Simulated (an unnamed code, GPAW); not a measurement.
# Mn3ZnP (model structure): what the settings do to the optical spectrum, part 2 of 2

How far do the settings move the optical read-outs of Mn3ZnP (model structure)? The structure is a model built here, which may or may not match a known phase. It was built so: All N replaced by P in the Pm-3m structure of Mn3ZnN. The cell is first relaxed with the unnamed code.

GPAW 26.7.0; DFT, PBE, plane-wave PAW (GPAW data sets), scalar-relativistic, RPA, optical limit.

So far. Step 3 (Ground state): There are states at the Fermi level within the smearing, so the occupations stay smeared and the carriers get a Drude term. Step 5 (Dielectric function, RPA): The Im ε, E ∥ x has a distinct peak at 3.76 eV. 

**7. Broadening, 0.02 eV**

The broadening is typed; it stands in for lifetimes and for the finite mesh, and it sets peak heights.

File df.py:

```python
from gpaw.response.df import DielectricFunction

df = DielectricFunction('full.gpw', frequencies={'type': 'nonlinear', 'domega0': 0.03, 'omega2': 8},
                        ecut=80,
                        eta=0.02,
                        nbands=59,
                        rate=0.2,
                        txt='df.txt')
for direction in ['x']:
    df.get_dielectric_function(xc='RPA', direction=direction, filename=f'df_{direction}.csv')
```

Started as:

```
> OMP_NUM_THREADS=1 python df.py
```

What it wrote:

```text
Using integrator: PointIntegrator
NonLinearFrequencyDescriptor(from 0.000 to 101.651 eV, 542 points)
Nonperiodic BCs:  [False False False]
Using integrator: PointIntegrator
NonLinearFrequencyDescriptor(from 0.000 to 101.651 eV, 542 points)
Nonperiodic BCs:  [False False False]
Using integrator: PointIntegrator

Calculating chi0 body with:
    Ground state adapter containing:
    Number of spins: 2
    Number of kpoints: 512
    Number of irreducible kpoints: 35
    Number of completely occupied states: 24
    Number of partially occupied states: 37

[...]
Integral kind: spectral function wings

Calculating drude chi0 with:
    Number of frequency points:542
    Plasma frequency decay rate: 0.2 eV

    Ground state adapter containing:
    Number of spins: 2
    Number of kpoints: 512
    Number of irreducible kpoints: 35
    Number of completely occupied states: 24
    Number of partially occupied states: 37

Symmetries of q_c:
    Direct symmetries (Uq -> q): 48
    Indirect symmetries (TUq -> q): 0
In total 48 allowed symmetries.

35 groups of equivalent kpoints. 93.1640625% reduction.

Integral kind: intraband
Plasma frequency:
[[3.12+0.j 0.  +0.j 0.  +0.j]
 [0.  +0.j 3.12+0.j 0.  +0.j]
 [0.  +0.j 0.  +0.j 3.12+0.j]]
```

The Im ε has structure finer than the step of the table below, so its rows give means over 1 eV, whole bins alone (the curve runs from 0.619 to 17.5 eV). Peaks (eV: height): base run 3.8: 14.7; broadening, 0.02 eV 0.7: 53.9, 0.9: 47.9, 1.2: 35.0, 3.8: 18.6.

The runs together. Im ε against photon energy; means over each step:

| photon energy (eV) | base run | broadening, 0.02 eV |
| --- | --- | --- |
| 2 | 12.4 | 12.2 |
| 3 | 9.72 | 9.65 |
| 4 | 12.2 | 12.9 |
| 5 | 6.96 | 6.88 |
| 6 | 5.36 | 5.42 |
| 7 | 3.91 | 3.77 |
| 8 | 3.81 | 3.92 |
| 9 | 2.78 | 2.80 |
| 10 | 1.53 | 1.44 |
| 11 | 1.33 | 1.33 |
| 12 | 1.01 | 0.978 |
| 13 | 0.786 | 0.765 |
| 14 | 0.634 | 0.608 |
| 15 | 0.634 | 0.633 |
| 16 | 0.569 | 0.558 |

**8. One more variant**

In this try the input is made faulty on purpose, to show what that does.

Edit df.py of step 7 so:

```diff
@@ -4,3 +4,3 @@
                         ecut=80,
-                        eta=0.02,
+                        eta=0.005,
                         nbands=59,
```

Started as:

```
> OMP_NUM_THREADS=1 python df.py
```

What it wrote:

```text
Using integrator: PointIntegrator
NonLinearFrequencyDescriptor(from 0.000 to 101.651 eV, 542 points)
Nonperiodic BCs:  [False False False]
Using integrator: PointIntegrator
NonLinearFrequencyDescriptor(from 0.000 to 101.651 eV, 542 points)
Nonperiodic BCs:  [False False False]
Using integrator: PointIntegrator

Calculating chi0 body with:
    Ground state adapter containing:
    Number of spins: 2
    Number of kpoints: 512
    Number of irreducible kpoints: 35
    Number of completely occupied states: 24
    Number of partially occupied states: 37

    Linear response parametrization:
    q_c: [0.0, 0.0, 0.0]
    Number of frequency points: 542
    Planewave cutoff: 80.0
    Number of bands: 59
    Number of planewaves: 123
    Broadening (eta): 0.005

Integrating chi0 body.

Symmetries of q_c:
    Direct symmetries (Uq -> q): 48
    Indirect symmetries (TUq -> q): 0
In total 48 allowed symmetries.

35 groups of equivalent kpoints. 93.1640625% reduction.

Integral kind: spectral function

Calculating chi0 optical extensions with:
    Ground state adapter containing:
    Number of spins: 2
    Number of kpoints: 512
    Number of irreducible kpoints: 35
    Number of completely occupied states: 24
    Number of partially occupied states: 37

    Linear response parametrization:
    Number of frequency points: 542
    Planewave cutoff: 80.0
    Number of bands: 59
    Number of planewaves: 123
    Broadening (eta): 0.005
Integrating chi0 head and wings.

Symmetries of q_c:
    Direct symmetries (Uq -> q): 48
    Indirect symmetries (TUq -> q): 0
In total 48 allowed symmetries.

35 groups of equivalent kpoints. 93.1640625% reduction.

Integral kind: spectral function wings

Calculating drude chi0 with:
    Number of frequency points:542
    Plasma frequency decay rate: 0.2 eV

    Ground state adapter containing:
    Number of spins: 2
    Number of kpoints: 512
    Number of irreducible kpoints: 35
    Number of completely occupied states: 24
    Number of partially occupied states: 37

Symmetries of q_c:
    Direct symmetries (Uq -> q): 48
    Indirect symmetries (TUq -> q): 0
In total 48 allowed symmetries.

35 groups of equivalent kpoints. 93.1640625% reduction.

Integral kind: intraband
Plasma frequency:
[[3.12+0.j 0.  -0.j 0.  +0.j]
 [0.  +0.j 3.12+0.j 0.  +0.j]
 [0.  +0.j 0.  +0.j 3.12+0.j]]
```

The run finished. A setting was moved off its sound value on purpose, so it serves as a test and not as the result.

The fault put into the input: a broadening far under the mesh's level spacing.

The base run's input doesn't have this fault.

The Im ε has structure finer than the step of the table below, so its rows give means over 1 eV, whole bins alone (the curve runs from 0.619 to 17.5 eV). Peaks (eV: height): sound run 3.8: 14.7; this run 0.7: 64.5, 0.7: 57.7, 0.9: 59.8, 1.0: 23.6, 1.2: 41.2, 1.3: 33.4, 3.8: 20.2.

The runs together. Im ε against photon energy; means over each step:

| photon energy (eV) | sound run | this run |
| --- | --- | --- |
| 2 | 12.4 | 12.1 |
| 3 | 9.72 | 9.64 |
| 4 | 12.2 | 13.0 |
| 5 | 6.96 | 6.85 |
| 6 | 5.36 | 5.43 |
| 7 | 3.91 | 3.73 |
| 8 | 3.81 | 3.94 |
| 9 | 2.78 | 2.79 |
| 10 | 1.53 | 1.42 |
| 11 | 1.33 | 1.32 |
| 12 | 1.01 | 0.971 |
| 13 | 0.786 | 0.760 |
| 14 | 0.634 | 0.602 |
| 15 | 0.634 | 0.632 |
| 16 | 0.569 | 0.555 |

**9. Results**

What this shows: The carriers' damping of 0.2 eV is typed, not computed; it shapes the response at the lowest energies. The magnetic state comes from one start and need not be the lowest. The curves end at 17 eV, about where the summed bands run out. The cell grew by 17 % in the relaxation, which can come from the guessed start or, where layers or molecules are weakly bound, from the missing dispersion term; a larger cell lowers ε. In this version of GPAW the matrix elements of the optical limit are incomplete, which can lower ε − 1 by up to a tenth where first-row anions or d states rule, and shift it by more in d metals. GPAW's carrier term has the form −ωp²/(ω + i·rate)², which damps like twice the rate and fails at low energy, so the curves leave the lowest energies out. In the base run the sum runs over mesh points 0.18 Å⁻¹ apart with no interpolation, so peaks are partly noise of the mesh, and the Drude plasma energy, a sum over the Fermi surface, isn't converged.

[Machine, clock and banner lines and Python warnings are left out of the logs.]

[Logs are printed without paths, hosts, clocks, repeated set-up lines and the standing remarks that a program may print on its own settings, such as how far it seeks lower states.]

[Hosts, paths, dates, database ids (printed as entryN), source tags and the programs' standing remarks are cut or masked in the printed files.]
